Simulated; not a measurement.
# Ce (Fm-3m): phonons against volume, part 3 of 4

Aim: how the vibrations of Ce shift with volume, and the expansion that follows.

DFT PBE, scalar-relativistic, plane waves, PAW.

So far, highest frequency (cm⁻¹): step 6 (phonons, V/V0 1) 127.

**7. A cell at another volume, V/V0 1.015**

Symmetry fixes every atom, so a single point at the scaled cell gives the energy and pressure of this member.

input.yaml

```yaml
crystal:
  lattice:
    - [0.0, 2.3758117277, 2.3758117277]
    - [2.3758117277, 0.0, 2.3758117277]
    - [2.3758117277, 2.3758117277, 0.0]
  atoms:
    - { symbol: Ce, position: [0.0, 0.0, 0.0] }
kpoints:
  mp_grid: { grid: [16, 16, 16] }
hamiltonian:
  xc: pbe
scf:
  occupations: { method: methfessel_paxton, width: 0.15 }
output:
  forces: true
  stress: true
  eigenvalues: true
```

Run with:

```console
$ dft run input.yaml --threads 4 --pin off --max-ram 8192MiB --backend cpu --events-out ev --progress --plain --runs-dir out
```

Numbers of over 12 decimals in the logs are rounded to 6 here.

Log:

```text
[...]
Crystal: 1 atoms, lattice volume = 26.820 Å³
Basis set: ecut = 420 eV, 531 PW (Γ), exchange–correlation on 48×48×48 points (8 copies of the dense FFT grid, shifted against one another)
Bands: 16, of which v1, the nominal top of the filled ones, is band 6 counted from 1 (5 counted from 0)
Symmetry: 48 space group operations
[...]
k-points: 145 of 4096
[...]
SCF iter   1: F=—  HF=-6579.465661 eV  |F-HF|=—  |Δ(HF+E_count)|=         —  Δρ=2.56e-1  dr2=1.14e1  ethr=3.10e-3  ⟨swp⟩=5.5  Hψ=12188  notcnv=0
[...]
SCF iter  12: F=-6575.594164 eV  HF=-6575.594164 eV  |F-HF|=7.39e-10  |Δ(HF+E_count)|=   1.77e-9  S|Δr|=    0.00e0  Δρ=4.43e-6  dr2=1.20e-9  ethr=3.70e-10  ⟨swp⟩=3.1  Hψ=6960  notcnv=0
SCF 1 converged in 12 iterations: F = -6575.594164 eV  dr2 = 1.20e-9
[...]
SCF converged after 12 iterations
[...]
Free energy (F): -6575.594164 eV
[...]
Internal energy: -6575.597088 eV  (E = F + TS)
E sigma→0 (E₀):  -6575.594895 eV
Entropy (-TS):   0.002924 eV (2.924 meV/atom)
Fermi energy:    16.167119 eV
[...]
--- Stress (GPa, compression-positive) ---
       -0.584770      -0.000000       0.000000
        0.000000      -0.584770       0.000000
        0.000000      -0.000000      -0.584770
  P = ⅓ Tr σ = -0.5848 GPa (-5.848 kbar)
--- Band table (eV; the first three rows and the last of 145) ---
  k-point 0: bands = [... 2 lower, 0.1647, 0.1647, 13.2315, 15.9416, 16.5203, 16.5203, 16.5203, 17.2629, ... 6 higher]
  k-point 1: bands = [... 2 lower, 0.1507, 0.1507, 13.4067, 15.8940, 16.5052, 16.5267, 16.5267, 17.1574, ... 6 higher]
  k-point 2: bands = [... 2 lower, 0.1112, 0.1112, 13.8602, 15.7990, 16.4613, 16.5463, 16.5463, 16.9954, ... 6 higher]
  k-point 144: bands = [... 2 lower, -1.6823, -0.9254, 14.9743, 16.1929, 16.1929, 16.3630, 16.8126, 16.8126, ... 6 higher]
```

Wall time 1.2 s (4 threads of Arm Neoverse V2, shared host); peak memory 0.34 GiB; 4.3 s of CPU time.

This step gave:

* pressure: -0.5848 GPa
* volume per atom: 26.82 Å³

The run ends at a pressure of -0.58 GPa.

**8. Phonons, V/V0 1.015**

The same q-mesh and k-mesh are kept at every volume, so that much of their error can cancel in the differences.

input.yaml, the sections that differ from step 7:

```yaml
output:
  eigenvalues: true
phonons:
  method: dfpt
  qmesh: [4, 4, 4]
  temperatures: { t_max: 1000, t_step: 50 }
  qpath:
    path:
      - [[0.0, 0.0, 0.0], [0.5, 0.0, 0.5], [0.625, 0.25, 0.625]]
      - [[0.375, 0.375, 0.75], [0.0, 0.0, 0.0], [0.5, 0.5, 0.5], [0.5, 0.25, 0.75], [0.5, 0.0, 0.5]]
    npoints: 10
# crystal, kpoints, hamiltonian, scf: as in step 7
```

Log:

```text
[...]
Crystal: 1 atoms, lattice volume = 26.820 Å³
Basis set: ecut = 420 eV, 531 PW (Γ), exchange–correlation on 48×48×48 points (8 copies of the dense FFT grid, shifted against one another)
Bands: 16, of which v1, the nominal top of the filled ones, is band 6 counted from 1 (5 counted from 0)
Symmetry: 48 space group operations
k-points: 145 of 4096
[...]
k-point 144: bands = [... 2 lower, -1.6823, -0.9254, 14.9743, 16.1929, 16.1929, 16.3630, 16.8126, 16.8126, ... 6 higher]
[...]
ASR residual: 2.054e-5 → 0.000e0 eV/Å²; symmetrization residual: 8.943e-12 eV/Å²
  ASR residual per site (eV/Å²): 2.05e-5
  Γ frequencies (cm⁻¹): 0.00 0.00 0.00
--- Phonons (arbitrary-q DFPT): 8 irreducible q on the 4×4×4 mesh ---
[...]
interpolated dispersion: 62 rows × 3 modes
[...]
[key lines of the parts left out:]
SCF converged after 14 iterations
Free energy (F): -6575.594164 eV
Fermi energy:    16.167124 eV
```

Elapsed: 3.4 min, on 4 threads; peak memory 4.1 GiB; 13 min of CPU time.

No LO-TO term. Phonon branches along the path, in cm⁻¹:

```
    point  branch 1  branch 2  branch 3
        Γ         0         0         0
  halfway        64        64        86
        X        65        65       125
  halfway        65        83       123
        U        66       107       118
jump to K        66       107       118
  halfway        55        77        92
        Γ         0         0         0
  halfway        44        44        91
        L        44        44       122
  halfway        68        87       124
        W        98       105       105
  halfway        80        84       121
        X        65        65       125
```

The phonon branches as a text plot (rows in cm⁻¹):

```
    122 |           *****                       ********      ***
    117 |         **     ****                  *        *   **
    112 |        *         * **               *
    107 |                 * *                            ***
    101 |       *        *     *             *          *  *
     96 |               *    **                        * ***
     91 |                       *           *               *
     86 |      *               *                      *      *
     81 |              *         *                      *     *
     75 |                       *          *         * *      *
     70 |    ** ****  *                               *        *
     65 |      *    ***********  ***                *           *
     60 |                      *          *          *
     55 |   ***                 *                  **
     49 |                         **         **   **
     44 |   *                    *  *       *  ****
     39 |                                * *
     34 |  *                      ***     *
     29 |
     23 |                           **  **
     18 | *                          *
     13 |                            *  *
      8 |
      3 |*                            **
         Γ           X  U|K            Γ         L        W     X
```

No mode is imaginary beyond numerical noise at the solved wavevectors.

**9. A cell at another volume, V/V0 0.985**

Symmetry fixes every atom, so a single point at the scaled cell gives the energy and pressure of this member.

The cell differs from the one that the last finished run ended in (a 3.360 → 3.326 Å, b 3.360 → 3.326 Å, c 3.360 → 3.326 Å).

input.yaml, the sections that differ from step 8:

```yaml
crystal:
  lattice:
    - [0.0, 2.3521702417, 2.3521702417]
    - [2.3521702417, 0.0, 2.3521702417]
    - [2.3521702417, 2.3521702417, 0.0]
  atoms:
    - { symbol: Ce, position: [0.0, 0.0, 0.0] }
output:
  forces: true
  stress: true
  eigenvalues: true
# kpoints, hamiltonian, scf: as in step 8
# phonons: removed
```

Log:

```text
[...]
Crystal: 1 atoms, lattice volume = 26.028 Å³
Basis set: ecut = 420 eV, 531 PW (Γ), exchange–correlation on 48×48×48 points (8 copies of the dense FFT grid, shifted against one another)
Bands: 16, of which v1, the nominal top of the filled ones, is band 6 counted from 1 (5 counted from 0)
Symmetry: 48 space group operations
[...]
k-points: 145 of 4096
[...]
k-point 0: bands = [... 2 lower, 0.8109, 0.8109, 13.8574, 16.4607, 17.0780, 17.0780, 17.0780, 17.8627, ... 6 higher]
  k-point 1: bands = [... 2 lower, 0.7957, 0.7957, 14.0402, 16.4087, 17.0618, 17.0846, 17.0846, 17.7434, ... 6 higher]
  k-point 2: bands = [... 2 lower, 0.7530, 0.7530, 14.5064, 16.3089, 17.0147, 17.1045, 17.1045, 17.5701, ... 6 higher]
  k-point 144: bands = [... 2 lower, -1.1858, -0.3725, 15.4744, 16.7314, 16.7314, 16.9110, 17.3931, 17.3931, ... 6 higher]
[key lines of the parts left out:]
SCF converged after 11 iterations
Free energy (F): -6575.594123 eV
Fermi energy:    16.718038 eV
P = ⅓ Tr σ = 0.6341 GPa (6.341 kbar)
```

It took 1.2 s on 4 threads; peak memory 0.33 GiB; 4.1 s of CPU time.

The run ends at a pressure of 0.63 GPa.

**10. Lattice dynamics at this volume, V/V0 0.985**

The same q-mesh and k-mesh are kept at every volume, so that much of their error can cancel in the differences.

input.yaml, the sections that differ from step 9:

```yaml
output:
  eigenvalues: true
phonons:
  method: dfpt
  qmesh: [4, 4, 4]
  temperatures: { t_max: 1000, t_step: 50 }
  qpath:
    path:
      - [[0.0, 0.0, 0.0], [0.5, 0.0, 0.5], [0.625, 0.25, 0.625]]
      - [[0.375, 0.375, 0.75], [0.0, 0.0, 0.0], [0.5, 0.5, 0.5], [0.5, 0.25, 0.75], [0.5, 0.0, 0.5]]
    npoints: 10
# crystal, kpoints, hamiltonian, scf: as in step 9
```

Log:

```text
[...]
Crystal: 1 atoms, lattice volume = 26.028 Å³
Basis set: ecut = 420 eV, 531 PW (Γ), exchange–correlation on 48×48×48 points (8 copies of the dense FFT grid, shifted against one another)
Bands: 16, of which v1, the nominal top of the filled ones, is band 6 counted from 1 (5 counted from 0)
Symmetry: 48 space group operations
k-points: 145 of 4096
[...]
k-point 144: bands = [... 2 lower, -1.1858, -0.3725, 15.4744, 16.7315, 16.7315, 16.9111, 17.3931, 17.3931, ... 6 higher]
[...]
ASR residual: 5.049e-5 → 0.000e0 eV/Å²; symmetrization residual: 4.252e-12 eV/Å²
  ASR residual per site (eV/Å²): 5.05e-5
  Γ frequencies (cm⁻¹): 0.00 0.00 0.00
--- Phonons (arbitrary-q DFPT): 8 irreducible q on the 4×4×4 mesh ---
[...]
interpolated dispersion: 62 rows × 3 modes
[...]
[key lines of the parts left out:]
SCF converged after 14 iterations
Free energy (F): -6575.594123 eV
Fermi energy:    16.718055 eV
```

It took 3.3 min on 4 threads; peak memory 4 GiB.

No LO-TO term. Phonon branches along the path, in cm⁻¹:

```
    point  branch 1  branch 2  branch 3
        Γ         0         0         0
  halfway        65        65        91
        X        66        66       127
  halfway        66        85       126
        U        67       112       122
jump to K        67       112       122
  halfway        56        80        97
        Γ         0         0         0
  halfway        45        45        95
        L        43        43       126
  halfway        70        90       129
        W       101       108       108
  halfway        82        86       124
        X        66        66       127
```

The phonon branches as a text plot (rows in cm⁻¹):

```
    127 |           *****                       ********      ***
    121 |         **     ****                  *        *   **
    116 |        *         * **               *
    111 |                 * *                            ***
    105 |       *        *     *             *          ** *
    100 |               *    **                        *  **
     94 |                       *           *            *  *
     89 |      *               *                      *      *
     84 |              *         *                      *
     78 |                       *          *         * *      *
     73 |    **  *
     67 |      ** *************  ***                * *        **
     62 |                      *          *          *
     57 |   ***                 *                  **
     51 |                         **               *
     46 |   *                    *  *    *  ***** *
     40 |  *                               *     *
     35 |  *                      ***
     30 |                                 *
     24 |                           **  **
     19 | *                          *
     13 |                            *  *
      8 |
      3 |*                            **
         Γ           X  U|K            Γ         L        W     X
```

No mode is imaginary beyond numerical noise at the solved wavevectors.

**11. Single point at a scaled cell, V/V0 1.03**

Symmetry fixes every atom, so a single point at the scaled cell gives the energy and pressure of this member.

The cell differs from the one that the last finished run ended in (a 3.326 → 3.376 Å, b 3.326 → 3.376 Å, c 3.326 → 3.376 Å).

input.yaml, the sections that differ from step 10:

```yaml
crystal:
  lattice:
    - [0.0, 2.3874580498, 2.3874580498]
    - [2.3874580498, 0.0, 2.3874580498]
    - [2.3874580498, 2.3874580498, 0.0]
  atoms:
    - { symbol: Ce, position: [0.0, 0.0, 0.0] }
output:
  forces: true
  stress: true
  eigenvalues: true
# kpoints, hamiltonian, scf: as in step 10
# phonons: removed
```

Log:

```text
[...]
Crystal: 1 atoms, lattice volume = 27.217 Å³
Basis set: ecut = 420 eV, 531 PW (Γ), exchange–correlation on 48×48×48 points (8 copies of the dense FFT grid, shifted against one another)
Bands: 16, of which v1, the nominal top of the filled ones, is band 6 counted from 1 (5 counted from 0)
Symmetry: 48 space group operations
[...]
k-points: 145 of 4096
[...]
k-point 0: bands = [... 2 lower, -0.1445, -0.1445, 12.9347, 15.6923, 16.2529, 16.2529, 16.2529, 16.9759, ... 6 higher]
  k-point 1: bands = [... 2 lower, -0.1579, -0.1579, 13.1064, 15.6469, 16.2384, 16.2593, 16.2593, 16.8765, ... 6 higher]
  k-point 2: bands = [... 2 lower, -0.1960, -0.1960, 13.5533, 15.5545, 16.1960, 16.2787, 16.2787, 16.7198, ... 6 higher]
  k-point 144: bands = [... 2 lower, -1.9219, -1.1915, 14.7353, 15.9348, 15.9348, 16.1003, 16.5348, 16.5348, ... 6 higher]
[key lines of the parts left out:]
SCF converged after 10 iterations
Free energy (F): -6575.592041 eV
Fermi energy:    15.903552 eV
P = ⅓ Tr σ = -1.1231 GPa (-11.231 kbar)
```

Run time: 1.1 s. Hardware: 4 threads; peak memory 0.33 GiB.

The run ends at a pressure of -1.12 GPa.

**12. Phonons, V/V0 1.03**

The same q-mesh and k-mesh are kept at every volume, so that much of their error can cancel in the differences.

input.yaml, the sections that differ from step 11:

```yaml
output:
  eigenvalues: true
phonons:
  method: dfpt
  qmesh: [4, 4, 4]
  temperatures: { t_max: 1000, t_step: 50 }
  qpath:
    path:
      - [[0.0, 0.0, 0.0], [0.5, 0.0, 0.5], [0.625, 0.25, 0.625]]
      - [[0.375, 0.375, 0.75], [0.0, 0.0, 0.0], [0.5, 0.5, 0.5], [0.5, 0.25, 0.75], [0.5, 0.0, 0.5]]
    npoints: 10
# crystal, kpoints, hamiltonian, scf: as in step 11
```

Log:

```text
[...]
Crystal: 1 atoms, lattice volume = 27.217 Å³
Basis set: ecut = 420 eV, 531 PW (Γ), exchange–correlation on 48×48×48 points (8 copies of the dense FFT grid, shifted against one another)
Bands: 16, of which v1, the nominal top of the filled ones, is band 6 counted from 1 (5 counted from 0)
Symmetry: 48 space group operations
k-points: 145 of 4096
[...]
k-point 144: bands = [... 2 lower, -1.9218, -1.1914, 14.7354, 15.9349, 15.9349, 16.1005, 16.5350, 16.5350, ... 6 higher]
[...]
ASR residual: 5.807e-5 → 0.000e0 eV/Å²; symmetrization residual: 1.516e-12 eV/Å²
  ASR residual per site (eV/Å²): 5.81e-5
  Γ frequencies (cm⁻¹): 0.00 0.00 0.00
--- Phonons (arbitrary-q DFPT): 8 irreducible q on the 4×4×4 mesh ---
[...]
interpolated dispersion: 62 rows × 3 modes
[...]
[key lines of the parts left out:]
SCF converged after 14 iterations
Free energy (F): -6575.592041 eV
Fermi energy:    15.903677 eV
```

The job ended after 3.6 min (4 threads; peak memory 4.1 GiB; 14 min of CPU time).

No LO-TO term. Phonon branches along the path, in cm⁻¹:

```
    point  branch 1  branch 2  branch 3
        Γ         0         0         0
  halfway        63        63        84
        X        65        65       123
  halfway        65        82       122
        U        66       105       116
jump to K        66       105       116
  halfway        55        76        89
        Γ         0         0         0
  halfway        44        44        89
        L        44        44       120
  halfway        67        85       122
        W        96       103       103
  halfway        79        82       119
        X        65        65       123
```

The phonon branches as a text plot (rows in cm⁻¹):

```
    121 |           *****                       ********      ***
    116 |         **     **                    *        *   **
    110 |        *         **                 *
    105 |                 * ***                          ***
    100 |       *        *     *             *           * *
     95 |                    **                         * **
     90 |               *       *           *          * *  *
     85 |      *               *                      *      *
     80 |              *                                *     *
     74 |                       **         *         * *      *
     69 |    ** ****  *     *                         *        *
     64 |      *    ******** **  ***                *           *
     59 |                      *          *          *
     54 |   ***                 *                  **
     49 |                         **         **   **
     44 |   *                    *  *       *  ****
     39 |                                * *
     33 |  *                      ***     *
     28 |
     23 |                           **   *
     18 | *                          *  *
     13 |                            *  *
      8 |
      3 |*                            **
         Γ           X  U|K            Γ         L        W     X
```

No mode is imaginary beyond numerical noise at the solved wavevectors.

**13. A cell at another volume, V/V0 0.97**

Symmetry fixes every atom, so a single point at the scaled cell gives the energy and pressure of this member.

The cell differs from the one that the last finished run ended in (a 3.376 → 3.309 Å, b 3.376 → 3.309 Å, c 3.376 → 3.309 Å).

input.yaml, the sections that differ from step 12:

```yaml
crystal:
  lattice:
    - [0.0, 2.3401691643, 2.3401691643]
    - [2.3401691643, 0.0, 2.3401691643]
    - [2.3401691643, 2.3401691643, 0.0]
  atoms:
    - { symbol: Ce, position: [0.0, 0.0, 0.0] }
output:
  forces: true
  stress: true
  eigenvalues: true
# kpoints, hamiltonian, scf: as in step 12
# phonons: removed
```

Log:

```text
[...]
Crystal: 1 atoms, lattice volume = 25.631 Å³
Basis set: ecut = 420 eV, 531 PW (Γ), exchange–correlation on 48×48×48 points (8 copies of the dense FFT grid, shifted against one another)
Bands: 16, of which v1, the nominal top of the filled ones, is band 6 counted from 1 (5 counted from 0)
Symmetry: 48 space group operations
[...]
k-points: 145 of 4096
[...]
k-point 0: bands = [... 2 lower, 1.1489, 1.1489, 14.1877, 16.7316, 17.3695, 17.3695, 17.3695, 18.1768, ... 6 higher]
  k-point 1: bands = [... 2 lower, 1.1331, 1.1331, 14.3745, 16.6771, 17.3527, 17.3761, 17.3761, 18.0494, ... 6 higher]
  k-point 2: bands = [... 2 lower, 1.0886, 1.0886, 14.8469, 16.5750, 17.3039, 17.3961, 17.3961, 17.8703, ... 6 higher]
  k-point 144: bands = [... 2 lower, -0.9282, -0.0849, 15.7363, 17.0127, 17.0127, 17.1975, 17.6970, 17.6970, ... 6 higher]
[key lines of the parts left out:]
SCF converged after 10 iterations
Free energy (F): -6575.591716 eV
Fermi energy:    17.006486 eV
P = ⅓ Tr σ = 1.3199 GPa (13.199 kbar)
```

Run time: 1.1 s. Hardware: 4 threads; peak memory 0.33 GiB.

The run ends at a pressure of 1.32 GPa.

(Part 3 of 4 ends here.)

[Logs are printed without paths, hosts, clocks, repeated set-up lines and the standing remarks that a program may print on its own settings, such as how far it seeks lower states.]

[Hosts, paths, dates, database ids (printed as entryN), source tags and the programs' standing remarks are cut or masked in the printed files.]

[A step with changed settings may run another functional than the one named; its input shows which.]

[Pressures of single members of a volume series are the stress at the run's cutoff; with an incomplete basis they can lie off −dE/dV of the same runs, and they are not shown converged.]
